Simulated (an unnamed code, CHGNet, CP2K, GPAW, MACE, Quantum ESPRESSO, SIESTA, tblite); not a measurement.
# I-4 (COD entry) Al2CdS4, size series (56 atoms) in GPAW

How do the settings of GPAW change the result for I-4 (COD entry) Al2CdS4, size series (56 atoms)? A plane-wave run serves as the yardstick.

Program: GPAW 26.7.0. Level of theory: the method is named at each step. Results are calculated unless marked as measured.

## (1) The starting structure

The cell holds 56 atoms: 16 Al, 8 Cd and 32 S. Cell: a = 11.128 Å, b = 11.128 Å, c = 10.320 Å, α = 90.0°, β = 90.0°, γ = 90.0°. It derives from Al2CdS4 (I-4 (measured, COD)), repeated 2×2×1. I-4 (COD entry) Al2CdS4 (cell 5.564, 5.564, 10.32, 90, 90, 90), 2 x 2 x 1 conventional cells; every coordinate displaced by a Gaussian of 0.08 Å. Then every atom was moved at random, 0.03 Å r.m.s. a Cartesian component.

The yardstick, on the same geometry:

- method: Kohn-Sham DFT, PBE, SSSP efficiency 1.3.0 pseudopotentials, plane waves (Quantum ESPRESSO 7.5); sssp-pbe-1.3.0-efficiency, cutoffs 45/360 Ry, Γ point
- r.m.s. force component: 1.267 eV/Å
- longest force: 4.471 eV/Å
- pressure: 1.073 GPa
- gap (highest filled to lowest empty level): 2.17 eV
- time: 2.4 min on 4 MPI ranks of Arm Neoverse V2, shared host
- CPU time: 9.5 min

## (2) PBE, LCAO dzp, h 0.2 Å

Method: Kohn-Sham DFT, PBE, PAW, atomic orbitals (dzp).

File run.py:

```python
import numpy as np
from ase.io import read
from gpaw import GPAW, FermiDirac

atoms = read("structure.xyz")
atoms.calc = GPAW(
    mode="lcao",
    basis="dzp",
    h=0.2,
    xc="PBE",
    kpts={"size": (1, 1, 1), "gamma": True},
    occupations=FermiDirac(0.05),
    maxiter=200,
    symmetry={"point_group": False},
    txt="gpaw.txt",
)
energy = atoms.get_potential_energy(force_consistent=True)
forces = atoms.get_forces()
print(f"energy {energy:.6f} eV")
print("forces (eV/A)")
for i, (a, f) in enumerate(zip(atoms, forces)):
    print(f"{i:4d} {a.symbol:2s} {f[0]:10.5f} {f[1]:10.5f} {f[2]:10.5f}")
print(f"Fermi level {atoms.calc.get_fermi_level():.4f} eV")
for k in range(len(atoms.calc.get_ibz_k_points())):
    for s in range(atoms.calc.get_number_of_spins()):
        e = atoms.calc.get_eigenvalues(kpt=k, spin=s)
        n = np.searchsorted(e, atoms.calc.get_fermi_level())
        print(f"k {k} spin {s} levels about the Fermi level:", np.round(e[max(n - 6, 0):n], 4).tolist(), "|", np.round(e[n:n + 6], 4).tolist())
```

File structure.xyz:

```xyz
56
Lattice="11.12800 0.00000 0.00000 0.00000 11.12800 0.00000 0.00000 0.00000 10.32000" Properties=species:S:1:pos:R:3 pbc="T T T"
Al 0.09704 2.78990 2.60931
Al 2.74472 0.00445 7.71926
Al 0.12908 0.07767 10.23610
Al 2.75106 2.84365 5.03998
Cd 2.79279 2.81928 10.26396
Cd 11.12121 11.06702 5.18745
S 1.55247 1.29775 1.29960
S 4.24533 4.30954 1.25894
S 1.37642 4.28383 8.93093
S 4.04603 1.40591 8.97572
S 4.03546 4.11291 6.38261
S 1.27961 1.49594 6.29345
S 4.17556 1.43829 3.83563
S 1.44775 4.13294 3.73336
Al 0.01758 8.37304 2.59496
Al 2.68196 5.43024 7.78737
Al 0.06298 5.57691 0.12745
Al 2.90808 8.54953 5.13957
Cd 2.85978 8.35713 0.11703
Cd 11.10997 5.48176 5.22223
S 1.43996 6.85819 1.31446
S 4.10979 9.77862 1.48835
S 1.41570 9.66489 8.86116
S 4.12849 7.00585 8.95023
S 4.16098 9.79053 6.65207
S 1.36385 6.92607 6.57436
S 4.07674 6.92418 3.84585
S 1.40914 9.67502 3.68713
Al 5.53896 2.71768 2.56473
Al 8.61051 10.90399 7.81389
Al 5.60540 0.09937 10.31257
Al 8.49589 2.71390 5.04080
Cd 8.38183 2.77933 0.00031
Cd 5.45328 0.08435 5.05525
S 7.03512 1.50540 1.33242
S 9.72242 4.24722 1.37225
S 6.94131 4.07863 9.05487
S 9.71141 1.33391 8.96983
S 9.64408 4.13617 6.48643
S 6.91294 1.53544 6.44030
S 9.54415 1.39345 3.89281
S 7.09966 4.22608 3.60674
Al 5.57257 8.27400 2.44501
Al 8.38384 5.59994 7.62679
Al 5.53907 5.61975 0.02291
Al 8.39318 8.41266 5.08229
Cd 8.32308 8.46351 0.03406
Cd 5.48978 5.56378 5.24968
S 6.78875 6.85396 1.33293
S 9.78329 9.79876 1.38247
S 6.86141 9.78441 8.93908
S 9.86575 6.97670 8.99966
S 9.80099 9.51155 6.42048
S 6.95200 7.07407 6.40480
S 9.62694 6.88100 3.71272
S 7.02600 9.70417 3.83264
```

Started as:

```
OMP_NUM_THREADS=1 python run.py > output.txt
```

The program printed:

```text
energy -229.865172 eV
forces (eV/A)
   0 Al   -1.16304   -0.77428   -0.74778
   1 Al   -0.84975    0.75680   -0.06011
   2 Al   -0.20480   -0.88360    0.17376
   3 Al   -0.10018   -0.69314    0.30859
   4 Cd   -0.43196    1.48918    0.68944
   5 Cd   -0.39776   -0.40878   -1.13438
   6 S    -2.14567   -0.52053    1.25287
   7 S     0.23379   -0.63425    1.42575
   8 S    -2.46355   -0.86434    1.16179
   9 S     2.23132   -2.16454   -1.22881
  10 S    -1.13511   -0.97386    1.52587
  11 S     2.52110    0.99752    1.85471
  12 S    -2.44684    2.28615   -2.15978
  13 S     0.63416   -0.11367   -0.49564
  14 Al   -0.79404   -1.62678   -0.59468
  15 Al    1.75288    2.54451   -1.56481
  16 Al   -0.80719    0.03886   -1.03915
  17 Al   -0.63694   -1.62530    0.16369
  18 Cd   -0.55110    0.09400   -0.66370
  19 Cd    0.27237    0.79324   -0.60934
  20 S    -1.38336   -0.11433    1.60458
  21 S     2.22823    1.71177    0.41132
  22 S    -1.18622    1.61113    0.09490
  23 S     1.24646   -2.30380   -0.98055
[...]
48 S     1.03872    0.06218    0.26024
  49 S     1.73872    1.20718    0.31172
  50 S    -0.39934    0.97981   -0.55111
  51 S    -0.17410   -1.27352   -0.37974
  52 S    -0.62300   -0.39284    1.55111
  53 S     1.76277    0.43565    1.20135
  54 S     0.01666    1.66870   -0.23776
  55 S    -0.28329   -0.89871   -1.18962
Fermi level 4.5343 eV
k 0 spin 0 levels about the Fermi level: [3.1217, 3.1442, 3.1645, 3.3672, 3.3973, 3.4615] | [5.5963, 6.168, 6.262, 6.3646, 6.465, 6.5066]
```

gpaw.txt:

```text
Input parameters:
  mode=LCAO(),
  basis={'default': 'dzp'},
  h=0.2,
  kpts=MonkhorstPack(size=(1, 1, 1), gamma=True),
  maxiter=200,
  occupations=Occupations(name='fermi-dirac', width=0.05, fixmagmom=False),
  symmetry=Symmetry(point_group=False),
  xc=XC(name='PBE')
Unit cell  # Å
| periodic |         x |         y |         z |   lengths |    angles |
|----------|-----------|-----------|-----------|-----------|-----------|
|      yes | 11.128000 |  0.000000 |  0.000000 | 11.128000 | 90.000000 |
|      yes |  0.000000 | 11.128000 |  0.000000 | 11.128000 | 90.000000 |
|      yes |  0.000000 |  0.000000 | 10.320000 | 10.320000 | 90.000000 |
Number of symmetries: 1
Symmetry operations  # r_c * U_cc + t_c -> r_c
|   | kind |            matrix            |
|---|------|------------------------------|
| 0 |  E   |  1, 0, 0,  0, 1, 0,  0, 0, 1 |
BZ-sampling:
  Number of BZ points: 1
  Number of IBZ points: 1
  Monkhorst-Pack size: [1, 1, 1]
  Monkhorst-Pack shift: [0, 0, 0]
[... lines left out ...]
eigensolver:
density mixing:
  MSR1-Mixer
occupation numbers:
  Fermi-Dirac:
    width: 0.0500  # eV
FastPoissonSolver using
    Stencil: 6*3+1=19 point O(h^6) finite-difference Laplacian
xc functional:
  name: PBE with 2 nearest neighbor stencil
interpolation: tri-quintic # 5. degree polynomial
convergence criteria:
- Maximum [total energy] change in last 3 cyles: 0.0005 eV / valence electron
- Maximum integral of absolute [dens]ity change: 0.0001 electrons / valence electron
- Maximum integral of absolute [eigenst]ate change: 4e-08 eV^2 / valence electron
maximum number of iterations: 200
SCF iterations
|iter     |      energy | eigst |  dens |
|---------|-------------|-------|-------|
|iter:   1| -235.976661 |      c|       |
|iter:   2| -234.547850 |      c| -1.07 |
|iter:   3| -229.924898 |      c| -1.11 |
|iter:   4| -229.994041 |      c| -1.67 |
|iter:   5| -229.892092c|      c| -2.05 |
|iter:   6| -229.865696c|      c| -2.32 |
|iter:   7| -229.865323c|      c| -3.16 |
|iter:   8| -229.865195c|      c| -3.47 |
|iter:   9| -229.865174c|      c| -3.94 |
|iter:  10| -229.865172c|      c| -4.39c|
Converged in 10 steps
Energy contributions relative to reference atoms: (reference = -1670483.555651)
Energy contributions:
  Kinetic:         391.607885
  Coulomb:        -350.782505
  Zero:              1.757959
  External:          0.000000
  Xc:             -272.448511
  Entropy:          -0.000000
  Spinorbit:         0.000000
  ----------------------------
  Free energy:    -229.865172
  Extrapolated:   -229.865172
dipole moment: (1.972448, -37.119919, -64.053229)  # |e|*Ang
Fermi level: 4.534
Eigenvalues  # (at kpt = [0.000, 0.000, 0.000])
| band index |      eig [eV] | occ [0-2] |
|------------|---------------|-----------|
|          0 |        -9.733 |     2.000 |
|        ... |               |           |
|        160 |         3.005 |     2.000 |
|        161 |         3.081 |     2.000 |
[...]
|        175 |         6.852 |     0.000 |
|        ... |               |           |
|        205 |         8.870 |     0.000 |
Gap: 2.135 eV
Transition (v -> c):
  (s=0, k=0, n=167, [0.00, 0.00, 0.00]) -> (s=0, k=0, n=168, [0.00, 0.00, 0.00])
No difference between direct/indirect transitions
```

Banners, paths, timers and routine set-up lines are dropped from the logs unmarked, and long logs keep their key lines alone; longer cuts are marked.

Against the reference:

```yaml
r_m_s_force_component: 1.288 eV/Å
r_m_s_difference_of_force_components: 100.5 meV/Å
longest_difference_of_force_vectors: 338.6 meV/Å
force_difference_over_r_m_s_force: 7.935 %
slope_of_forces_against_the_reference_s: 1.014
correlation_of_force_components: 0.997
spacing_of_highest_filled_and_lowest_empty_level: 2.135 eV
gap_difference: -0.0348 eV
```

Length of the force difference by element (eV/Å):

```tsv
element	atoms	mean	most
Al	16	0.11	0.21
Cd	8	0.066	0.14
S	32	0.20	0.34
```

Levels nearest the highest filled one (eV from it): -0.34, -0.32, -0.30, -0.09, -0.06, 0.00, 2.13, 2.71, 2.80, 2.90, 3.00, 3.05.

Local excerpt of 10 atoms (numbers count through the whole input) about Al32, which bears the longest force; x, y, z are measured from there.

```tsv
atom	x	y	z	distance (Å)	bonds	Fx	Fy	Fz (eV/Å)
Al32	0.00	0.00	0.00	0.00	4	-3.47	2.40	2.02
S41	1.05	-1.32	-1.15	2.04	3	2.33	-1.04	-3.01
S39	1.15	1.42	1.45	2.33	3	-0.70	-1.22	0.66
S40	-1.58	-1.18	1.40	2.42	3	2.19	-0.21	0.57
S42	-1.40	1.51	-1.43	2.51	3	-0.35	-1.37	0.43
Al1	2.73	0.08	-2.43	3.66	4	-1.16	-0.77	-0.75
Cd20	2.61	2.77	0.18	3.81	4	0.27	0.79	-0.61
Cd6	2.63	-2.77	0.15	3.82	4	-0.40	-0.41	-1.13
Al29	-2.96	0.00	-2.48	3.86	4	0.89	1.82	-0.07
Al44	-0.11	2.89	2.59	3.88	4	-0.83	0.32	1.12
```

Atoms are counted from 1 here, from 0 in the log.

Forces lie 7.9 % from the reference's.

## (3) PBE, LCAO szp(dzp), h 0.2 Å

Method: Kohn-Sham DFT, PBE, PAW, atomic orbitals (szp(dzp)).

run.py: that of step 2 with these lines changed.

```diff
@@ -7,3 +7,3 @@
     mode="lcao",
-    basis="dzp",
+    basis="szp(dzp)",
     h=0.2,
```

structure.xyz is that of step 2.

The program printed:

```text
energy -220.619636 eV
forces (eV/A)
   0 Al   -1.23005   -0.86797   -0.78702
   1 Al   -0.95124    0.87451   -0.11975
   2 Al   -0.22025   -0.94751    0.21756
   3 Al   -0.11311   -0.77710    0.34331
   4 Cd   -0.41809    1.55007    0.69072
   5 Cd   -0.40045   -0.41404   -1.16304
   6 S    -1.93999   -0.56607    1.38161
   7 S     0.02970   -0.61875    1.54339
   8 S    -2.55427   -1.08676    1.09968
   9 S     2.30184   -1.99913   -1.28810
  10 S    -0.95344   -1.03324    1.59352
  11 S     2.39764    1.02699    1.96752
  12 S    -2.55745    2.09531   -2.22656
  13 S     0.70524    0.15505   -0.59610
  14 Al   -0.82177   -1.70516   -0.59477
  15 Al    1.77360    2.63323   -1.54368
  16 Al   -0.87388    0.06587   -1.06413
  17 Al   -0.71741   -1.75245    0.23832
  18 Cd   -0.54927    0.07533   -0.68355
  19 Cd    0.28317    0.81518   -0.59019
  20 S    -1.17496   -0.14672    1.72822
  21 S     2.07027    1.85664    0.48625
  22 S    -1.27187    1.39620    0.01441
  23 S     1.32235   -2.16827   -1.07798
[...]
48 S     1.32083    0.01002    0.35734
  49 S     1.58355    1.33060    0.36375
  50 S    -0.47658    0.74264   -0.64386
  51 S    -0.11066   -1.10510   -0.45730
  52 S    -0.35563   -0.48166    1.63414
  53 S     1.58961    0.51432    1.28620
  54 S    -0.05372    1.48915   -0.33827
  55 S    -0.28749   -0.70548   -1.29981
Fermi level 4.5750 eV
k 0 spin 0 levels about the Fermi level: [3.1258, 3.1598, 3.1947, 3.4114, 3.439, 3.5372] | [5.6021, 6.2284, 6.2809, 6.4091, 6.526, 6.5473]
```

gpaw.txt:

```text
Input parameters:
  mode=LCAO(),
  basis={'default': 'szp(dzp)'},
  h=0.2,
  kpts=MonkhorstPack(size=(1, 1, 1), gamma=True),
  maxiter=200,
  occupations=Occupations(name='fermi-dirac', width=0.05, fixmagmom=False),
  symmetry=Symmetry(point_group=False),
  xc=XC(name='PBE')
Unit cell  # Å
| periodic |         x |         y |         z |   lengths |    angles |
[... lines left out ...]
  Fermi-Dirac:
[... lines left out ...]
convergence criteria:
- Maximum [total energy] change in last 3 cyles: 0.0005 eV / valence electron
[... lines left out ...]
Converged in 9 steps
[... lines left out ...]
  Free energy:    -220.619636
  Extrapolated:   -220.619636
dipole moment: (1.680694, -37.031721, -63.983298)  # |e|*Ang
Fermi level: 4.575
Eigenvalues  # (at kpt = [0.000, 0.000, 0.000])
| band index |      eig [eV] | occ [0-2] |
|------------|---------------|-----------|
|          0 |        -9.825 |     2.000 |
|        ... |               |           |
|        160 |         3.028 |     2.000 |
|        161 |         3.096 |     2.000 |
[...]
|        175 |         6.905 |     0.000 |
|        ... |               |           |
|        205 |         9.083 |     0.000 |
Gap: 2.065 eV
Transition (v -> c):
  (s=0, k=0, n=167, [0.00, 0.00, 0.00]) -> (s=0, k=0, n=168, [0.00, 0.00, 0.00])
No difference between direct/indirect transitions
```

Against the reference:

- r.m.s. force component: 1.302 eV/Å
- r.m.s. difference of force components: 206.3 meV/Å
- longest difference of force vectors: 594.4 meV/Å
- force difference over r.m.s. force: 16.28 %
- slope of forces against the reference's: 1.015
- correlation of force components: 0.9875
- gap (highest filled to lowest empty level): 2.065 eV
- gap difference: -0.1047 eV

This is a coarse setting, run to see what it loses.

Against the first run (7.9 %), the force difference from the reference is 16 %, with 528 basis functions against 792: the smaller basis costs accuracy.

## (4) PBE, LCAO dzp, h 0.2 Å, other mixer settings

Method: Kohn-Sham DFT, PBE, PAW, atomic orbitals (dzp).

run.py: that of step 3 with these lines changed.

```diff
@@ -2,3 +2,3 @@
 from ase.io import read
-from gpaw import GPAW, FermiDirac
+from gpaw import GPAW, FermiDirac, Mixer
 
@@ -7,3 +7,3 @@
     mode="lcao",
-    basis="szp(dzp)",
+    basis="dzp",
     h=0.2,
@@ -12,2 +12,3 @@
     occupations=FermiDirac(0.05),
+    mixer=Mixer(0.03, 7, 100),
     maxiter=200,
```

structure.xyz is that of step 3.

The program printed:

```text
energy -229.865175 eV
forces (eV/A)
   0 Al   -1.16406   -0.77363   -0.74751
   1 Al   -0.84941    0.75718   -0.06060
   2 Al   -0.20544   -0.88408    0.17361
   3 Al   -0.09929   -0.69325    0.30895
   4 Cd   -0.43076    1.49000    0.68798
   5 Cd   -0.39971   -0.40976   -1.13320
[...]
53 S     1.75659    0.43022    1.20086
  54 S     0.01794    1.65945   -0.23928
  55 S    -0.28582   -0.89404   -1.19290
Fermi level 4.5361 eV
k 0 spin 0 levels about the Fermi level: [3.1216, 3.1441, 3.1645, 3.3673, 3.3972, 3.4615] | [5.5959, 6.1677, 6.2616, 6.3642, 6.4646, 6.5063]
```

gpaw.txt:

```text
Input parameters:
  mode=LCAO(),
  basis={'default': 'dzp'},
  h=0.2,
  kpts=MonkhorstPack(size=(1, 1, 1), gamma=True),
  maxiter=200,
[... lines left out ...]
  occupations=Occupations(name='fermi-dirac', width=0.05, fixmagmom=False),
[... lines left out ...]
  Fermi-Dirac:
[... lines left out ...]
convergence criteria:
- Maximum [total energy] change in last 3 cyles: 0.0005 eV / valence electron
[... lines left out ...]
Converged in 14 steps
[... lines left out ...]
  Free energy:    -229.865175
[... lines left out ...]
Fermi level: 4.536
[... lines left out ...]
|        ... |               |           |
|        205 |         8.869 |     0.000 |
Gap: 2.134 eV
Transition (v -> c):
  (s=0, k=0, n=167, [0.00, 0.00, 0.00]) -> (s=0, k=0, n=168, [0.00, 0.00, 0.00])
No difference between direct/indirect transitions
```

Numbers from this run, and their distance from the reference:

* r.m.s. force component: 1.287 eV/Å
* r.m.s. difference of force components: 102.8 meV/Å
* longest difference of force vectors: 342.9 meV/Å
* force difference over r.m.s. force: 8.119 %
* slope of forces against the reference's: 1.013
* correlation of force components: 0.9969
* gap (highest filled to lowest empty level): 2.134 eV
* gap difference: -0.0352 eV
* energy less the same-level run's: -0.0001 meV/atom
* r.m.s. force difference from the same-level run: 4.055 meV/Å

Against the first run (7.9 %), the force difference from the reference is 8.1 % (14 SCF steps against 10): another solver or mixer reaches the same state.

[end of part 1 of 2]

[Also dropped from logs without a mark: logging warnings of Python, and SIESTA's first energy breakdown and zero terms.]

[Logs are printed without paths, hosts, clocks, repeated set-up lines and the standing remarks that a program may print on its own settings, such as how far it seeks lower states.]

[Hosts, paths, dates, database ids (printed as entryN), source tags and the programs' standing remarks are cut or masked in the printed files.]
